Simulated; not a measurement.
# Optical response of ZnO (zincite)

What colour and refractive index does ZnO (zincite) have at this level of theory?

Calculated with an electronic-structure code; DFT, PBE, plane-wave PAW, default files, scalar-relativistic, independent-particle optical response without local fields.

Experimental background.

“Effect of Strain and Surface Proximity on the Acceptor Grouping in ZnO” (2023, pmc:10652265) quotes from earlier work for ZnO, wurtzite (bulk crystal): band gap (experimental band gap quoted from earlier work) about 3.38 eV [literature gap quoted in the computational methods as the target for the +U parameters …].

This is a report of a sequence of runs, with most program output left out.

## (1) Set-up

It takes space group P6_3mc (No. 186, hexagonal). The conventional cell has a = 3.249 Å, b = 3.249 Å, c = 5.206 Å, α = 90.00°, β = 90.00°, γ = 120.00°. Nearest to Zn lie 4 O at 1.97 to 1.98 Å. Nearest to O lie 4 Zn at 1.97 to 1.98 Å. Farther neighbours and most contacts between anions are not listed.

## (2) Ground state and bands

First the ground state: is it a metal or has it a gap?

This step: DFT, PBE, plane-wave PAW, default files, scalar-relativistic, ground state.

Contents of input.yaml:

```yaml
crystal:
  lattice:
    - [3.249308, 0.0, 0.0]
    - [-1.624654, 2.8139832727, 0.0]
    - [0.0, 0.0, 5.205709]
  atoms:
    - { symbol: Zn, position: [0.6666666667, 0.3333333333, 0.0] }
    - { symbol: Zn, position: [0.3333333333, 0.6666666667, 0.5] }
    - { symbol: O, position: [0.3333333333, 0.6666666667, 0.87901] }
    - { symbol: O, position: [0.6666666667, 0.3333333333, 0.37901] }
kpoints:
  mp_grid: { grid: [8, 8, 5] }
  band_path:
    path:
      - [[0.0, 0.0, 0.0], [0.5, 0.0, 0.0], [0.33333333, 0.33333333, 0.0], [0.0, 0.0, 0.0], [0.0, 0.0, 0.5], [0.5, 0.0, 0.5], [0.33333333, 0.33333333, 0.5], [0.0, 0.0, 0.5]]
      - [[0.5, 0.0, 0.5], [0.5, 0.0, 0.0]]
      - [[0.33333333, 0.33333333, 0.0], [0.33333333, 0.33333333, 0.5]]
    npoints: 5
scf:
  occupations: { method: fermi_dirac, width: 0.05 }
  n_extra_bands: 8
hamiltonian:
  xc: pbe
  pseudopotentials: { kind: paw }
output:
  forces: true
  stress: true
  populations: true
  write_bands: true
```

Started as:

```
$ dft run input.yaml --threads 4 --pin off --max-ram 8192MiB --backend cpu --events-out ev --progress --plain --runs-dir out
```

The job ended after 1.2 s (4 threads of Intel Xeon Platinum 8375C at 2.90GHz (Ice Lake), shared host; peak memory 0.44 GiB; 4.3 s of CPU time).

Read-outs, printed or worked out from the files:

```
free energy                  : -7773.6661 eV
Fermi energy                 : 7.661 eV
gap by band count            : 0.8044 eV
electrons                    : 36
symmetry operations          : 12
pressure                     : 4.914 GPa
volume                       : 47.60 Å³
gap on the path              : 0.8044 eV
least direct gap on the path : 0.8044 eV
```

There is a gap, 0.80 eV on the path, so no carriers' term is needed. The cell is left with a pressure of 4.9 GPa and forces up to 0.07 eV/Å, as it stands unrelaxed at this level.

Electronic bands along the path, in eV, zero at the Fermi level; v1 is the highest filled band, c1 the lowest empty one:

```csv
point,v4,v3,v2,v1,c1,c2,c3,c4
Γ,-1.25,-0.51,-0.44,-0.44,0.37,4.79,7.83,12.44
0.40 of the way,-1.79,-1.73,-0.78,-0.70,2.23,6.13,7.79,9.88
M,-3.26,-2.71,-1.72,-1.26,5.35,6.44,7.20,8.06
0.60 of the way,-3.79,-2.76,-2.05,-1.74,6.27,7.17,7.25,8.06
K,-3.96,-2.35,-2.35,-2.14,7.26,7.26,7.27,7.71
0.60 of the way,-2.30,-1.76,-0.86,-0.86,2.64,6.48,7.82,9.59
Γ,-1.25,-0.51,-0.44,-0.44,0.37,4.79,7.83,12.44
0.40 of the way,-1.17,-1.17,-0.51,-0.51,1.20,4.46,8.13,12.43
A,-0.84,-0.84,-0.84,-0.84,3.03,3.03,9.69,9.69
0.60 of the way,-1.80,-1.80,-1.54,-1.54,4.67,4.67,8.69,8.69
L,-1.94,-1.94,-1.79,-1.79,5.30,5.30,7.99,7.99
0.40 of the way,-2.38,-2.38,-1.71,-1.71,5.82,5.82,8.02,8.02
H,-3.11,-3.11,-1.66,-1.66,7.58,7.58,7.60,7.60
0.40 of the way,-2.12,-2.12,-1.71,-1.71,5.24,5.24,8.64,8.64
A,-0.84,-0.84,-0.84,-0.84,3.03,3.03,9.69,9.69
jump to L,-1.94,-1.94,-1.79,-1.79,5.30,5.30,7.99,7.99
0.40 of the way,-2.48,-2.38,-1.54,-1.54,5.04,5.94,7.67,8.14
M,-3.26,-2.71,-1.72,-1.26,5.35,6.44,7.20,8.06
jump to K,-3.96,-2.35,-2.35,-2.14,7.26,7.26,7.27,7.71
0.40 of the way,-3.95,-2.33,-2.10,-2.10,7.32,7.32,7.35,7.70
H,-3.11,-3.11,-1.66,-1.66,7.58,7.58,7.60,7.60
```

## (3) Spectrum

With the density converged, the vertical transitions are summed over the zone.

This step: DFT, PBE, plane-wave PAW, default files, scalar-relativistic, independent-particle optical response without local fields.

input.yaml, the sections that differ from step 2:

```yaml
kpoints:
  mp_grid: { grid: [8, 8, 5] }
scf:
  occupations: { method: fixed }
output:
  optics:
    e_range: [0, 14]
    de: 0.05
    sigma: 0.1
    nscf_kmesh: { grid: [9, 9, 5] }
    bands: { spectra_wanted_up_to: 14 }
# crystal, hamiltonian: as in step 2
```

Elapsed: 20 s, on 4 threads; peak memory 0.79 GiB.

Numbers from this step:

| Quantity | Value |
| --- | --- |
| electronic dielectric constant ε∞, mean over x, y and z (by symmetry where fewer were run) | 5.203 |
| absorption onset, first axis (α over 10⁴ cm⁻¹, or the direct gap if that lies higher) | 0.8344 eV |
| main peak of Im epsilon, first axis | 10.18 eV |
| photocurrent from vertical transitions in a film 500 nm thick on a perfect mirror (two passes), AM1.5G, no front reflection, all carriers collected | 52.59 mA/cm² |
| least direct gap on the mesh | 0.8044 eV |
| bands summed | 35 |
| spectra valid up to | 24.01 eV |
| program's estimate of the k-sum error in Im epsilon | 0.05 % |
| electrons in the f-sum | 12.27 |

The Im ε has structure finer than the step of the table below, so its rows give means over 0.5 eV, whole bins alone (the curve runs from 0 to 14 eV). Peaks (eV: height): E ∥ x or y 6.60: 2.92, 10.20: 5.15, 11.95: 4.25, 12.60: 4.53; E ∥ z 6.65: 3.38, 9.00: 3.09, 10.80: 5.17, 12.05: 5.22.

The Im ε by photon energy; means over each step:

```csv
photon energy (eV),E ∥ x or y,E ∥ z
0.5,0.0127,0.00165
1.0,1.17,0.945
1.5,1.65,1.72
2.0,1.58,1.73
2.5,1.48,1.65
3.0,1.40,1.58
3.5,1.36,1.52
4.0,1.36,1.50
4.5,1.41,1.51
5.0,1.51,1.57
5.5,1.70,1.71
6.0,2.11,2.01
6.5,2.70,2.88
7.0,2.65,3.00
7.5,2.47,2.53
8.0,2.19,2.34
8.5,2.14,2.48
9.0,2.52,3.01
9.5,3.19,2.71
10.0,4.59,2.45
10.5,4.81,3.54
11.0,4.43,3.92
11.5,3.31,3.14
12.0,3.82,4.74
12.5,3.74,4.79
13.0,3.40,4.29
13.5,3.42,3.89
```

Table of Re ε by photon energy:

```csv
photon energy (eV),E ∥ x or y,E ∥ z
0.0,5.19,5.22
0.5,5.41,5.40
1.0,5.89,6.22
1.5,4.85,5.10
2.0,4.38,4.54
2.5,4.14,4.22
3.0,4.02,4.05
3.5,3.98,3.95
4.0,3.98,3.92
4.5,4.03,3.94
5.0,4.11,4.01
5.5,4.22,4.12
6.0,4.35,4.30
6.5,4.10,4.50
7.0,3.50,3.11
7.5,3.09,2.93
8.0,3.13,3.04
8.5,3.55,3.35
9.0,3.90,3.01
9.5,4.03,2.56
10.0,3.96,2.99
10.5,2.17,3.84
11.0,1.24,1.61
11.5,1.10,2.45
12.0,0.785,2.37
12.5,1.67,1.13
13.0,0.216,-0.255
13.5,0.170,-0.362
14.0,-0.432,-1.34
```

The loss function −Im 1/ε at q → 0 has structure finer than the step of the table below, so its rows give means over 0.5 eV, whole bins alone (the curve runs from 0 to 14 eV). Peaks (eV: height): E ∥ x or y 7.50: 0.158, 11.45: 0.287, 12.25: 0.303, 13.20: 0.317; E ∥ z 9.45: 0.198, 11.00: 0.235, 13.55: 0.276.

Table of loss function −Im 1/ε at q → 0 by energy loss; means over each step:

```csv
energy loss (eV),E ∥ x or y,E ∥ z
0.5,3.6e-4,5.0e-5
1.0,0.0337,0.0255
1.5,0.0626,0.0592
2.0,0.0726,0.0731
2.5,0.0762,0.0801
3.0,0.0771,0.0835
3.5,0.0770,0.0848
4.0,0.0769,0.0849
4.5,0.0773,0.0847
5.0,0.0788,0.0848
5.5,0.0819,0.0858
6.0,0.0916,0.0890
6.5,0.118,0.108
7.0,0.141,0.159
7.5,0.157,0.168
8.0,0.149,0.159
8.5,0.126,0.145
9.0,0.117,0.165
9.5,0.119,0.190
10.0,0.129,0.163
10.5,0.171,0.132
11.0,0.213,0.212
11.5,0.268,0.195
12.0,0.245,0.167
12.5,0.248,0.197
13.0,0.294,0.234
13.5,0.290,0.257
```

Table of refractive index n and extinction k by photon energy:

```csv
photon energy (eV),"n, E ∥ x or y","k, E ∥ x or y","n, E ∥ z","k, E ∥ z"
0.0,2.28,0,2.28,0
0.5,2.33,0,2.32,0
1.0,2.44,0.279,2.50,0.220
1.5,2.23,0.371,2.29,0.379
2.0,2.13,0.371,2.17,0.399
2.5,2.07,0.357,2.09,0.395
3.0,2.03,0.344,2.05,0.385
3.5,2.02,0.336,2.02,0.376
4.0,2.02,0.337,2.02,0.371
4.5,2.04,0.345,2.02,0.374
5.0,2.06,0.366,2.04,0.385
5.5,2.09,0.404,2.07,0.412
6.0,2.14,0.495,2.12,0.468
6.5,2.13,0.665,2.22,0.651
7.0,1.98,0.658,1.93,0.779
7.5,1.88,0.655,1.84,0.684
8.0,1.86,0.587,1.85,0.629
8.5,1.96,0.541,1.94,0.630
9.0,2.06,0.601,1.91,0.808
9.5,2.14,0.730,1.76,0.742
10.0,2.24,1.04,1.84,0.638
10.5,1.92,1.24,2.11,0.781
11.0,1.69,1.28,1.66,1.06
11.5,1.49,1.05,1.78,0.843
12.0,1.58,1.31,2.01,1.29
12.5,1.73,1.15,1.77,1.42
13.0,1.36,1.27,1.44,1.52
13.5,1.34,1.28,1.30,1.43
14.0,1.21,1.38,1.18,1.65
```

The reflectivity at normal incidence has structure finer than the step of the table below, so its rows give means over 0.25 eV, whole bins alone (the curve runs from 0 to 14 eV). Peaks (eV: height): E ∥ x or y 0.900: 18.6, 6.500: 16.8, 10.800: 25.3, 12.000: 24.5, 12.650: 27.1; E ∥ z 0.950: 18.8, 6.600: 18.4, 8.950: 16.3, 10.800: 25.1, 13.000: 30.4.

Table of reflectivity at normal incidence by photon energy; means over each step:

```csv
photon energy (eV),E ∥ x or y (%),E ∥ z (%)
0.25,15.4,15.4
0.50,15.9,15.9
0.75,17.6,17.2
1.00,18.0,18.6
1.25,16.7,17.5
1.50,15.7,16.5
1.75,14.8,15.6
2.00,14.2,14.9
2.25,13.7,14.4
2.50,13.3,13.9
2.75,13.0,13.5
3.00,12.7,13.2
3.25,12.6,13.0
3.50,12.5,12.8
3.75,12.5,12.7
4.00,12.5,12.7
4.25,12.6,12.7
4.50,12.8,12.8
4.75,13.0,12.9
5.00,13.2,13.1
5.25,13.6,13.4
5.50,14.0,13.7
5.75,14.5,14.2
6.00,15.3,14.9
6.25,15.7,15.9
6.50,16.5,17.6
6.75,15.4,17.6
7.00,15.0,16.0
7.25,14.7,14.6
7.50,13.8,13.8
7.75,13.2,13.3
8.00,12.8,13.2
8.25,12.7,13.3
8.50,13.4,14.1
8.75,14.3,15.5
9.00,15.4,16.2
9.25,16.7,15.5
9.50,17.7,14.1
9.75,19.8,13.6
10.00,22.6,13.3
10.25,24.0,15.1
10.50,23.6,18.1
10.75,24.7,23.5
11.00,24.3,19.8
11.25,23.7,16.9
11.50,18.8,15.8
11.75,19.3,19.1
12.00,23.8,24.6
12.25,20.2,24.3
12.50,21.5,26.5
12.75,25.9,28.1
13.00,24.3,29.9
13.25,22.5,27.3
13.50,24.2,28.4
13.75,26.8,30.7
```

Optical constants at common wavelengths, from n + ik = √ε:

```csv
wavelength (nm),n xy,k xy,R (%) xy,1/α xy,n z,k z,R (%) z,1/α z
1550,2.49,0.075,18.2,1.6 µm,2.45,0.020,17.7,6.3 µm
1064,2.35,0.335,17.1,252 nm,2.42,0.315,17.9,269 nm
450,2.05,0.350,13.0,102 nm,2.07,0.390,13.5,92 nm
405,2.03,0.343,12.7,94 nm,2.04,0.384,13.1,84 nm
365,2.02,0.337,12.6,86 nm,2.03,0.378,12.9,77 nm
248,2.06,0.366,13.2,54 nm,2.04,0.385,13.1,51 nm
193,2.14,0.614,16.4,25 nm,2.21,0.593,17.0,26 nm
```

Rows near the edge hang on the gap, which this functional as a rule makes too small, and phonon-assisted absorption is left out.

A polished face would reflect 14 % of daylight and look grey (CIE x = 0.320, y = 0.335 under D65).

The f-sum over the summed bands holds 12.3 of the cell's 36 electrons outside the frozen cores, 4 of which lie in bands more than 12 eV below the Fermi level, whose transitions come at higher energies. Up to 14 eV the strength has a mean oscillator energy of 7.3 eV, and these transitions give 85 % of ε∞ − 1 along x; the rest comes from higher ones.

## (4) What came out

```json
{
 "gap on the path": "0.804 eV",
 "least direct gap on the path": "0.804 eV",
 "electronic dielectric constant ε∞, mean over x, y and z (by symmetry where fewer were run) (independent particles)": "5.20",
 "absorption onset, first axis (α over 10⁴ cm⁻¹, or the direct gap if that lies higher)": "0.834 eV",
 "main peak of Im epsilon, first axis": "10.2 eV",
 "photocurrent from vertical transitions in a film 500 nm thick on a perfect mirror (two passes), AM1.5G, no front reflection, all carriers collected": "52.6 mA/cm²"
}
```

**Reading.** At this level (PBE, independent particles) ZnO has a mean ε∞ = 5.20 and n = 2.49 at 1550 nm (E ∥ x); absorption sets in near 0.8 eV, and Im ε peaks at 10.2 eV (E ∥ x). The gap on the path is direct, 0.80 eV. The absorption coefficient passes 10⁴ cm⁻¹ at 0.83 eV, in the infrared, so it absorbs across the visible. Distinct maxima of Im ε, read by a parabola through the highest points, lie at 10.18 eV (5.2), 10.74 eV (4.9), 11.94 eV (4.3) and 12.60 eV (4.5) for E ∥ x or y. The static values by axis are 5.19 (xy), 5.22 (z). The f-sum over the summed bands holds 12.3 of the cell's 36 electrons outside the frozen cores, 4 of which lie in bands more than 12 eV below the Fermi level, whose transitions come at higher energies. Up to 14 eV the strength has a mean oscillator energy of 7.3 eV, and these transitions give 85 % of ε∞ − 1 along x; the rest comes from higher ones. A polished face would reflect 14 % of daylight and look grey (CIE x = 0.320, y = 0.335 under D65). Excitons and phonon-assisted transitions are missing, and so are local fields; PBE gaps are as a rule too small, which pulls the onset down and ε∞ up. In the base run ε includes the program's bounded estimate of what the bands above those summed add.

Comparison with the measured values:

| quantity | measured | PBE |
| --- | --- | --- |
| band gap (least gap) (eV) | 3.38 | 0.80 (-2.58 eV) |

Measured values from pmc:10652265 (2023).

How well it matches: The band gap is off by -2.58 eV: a clear miss. Local and semilocal functionals usually give gaps below the measured ones. Zero-point and thermal motion shift the measured gap. No cell relaxation is part of this session.

[Logs are printed without paths, hosts, clocks, repeated set-up lines and the standing remarks that a program may print on its own settings, such as how far it seeks lower states.]

[Hosts, paths, dates, database ids (printed as entryN), source tags and the programs' standing remarks are cut or masked in the printed files.]
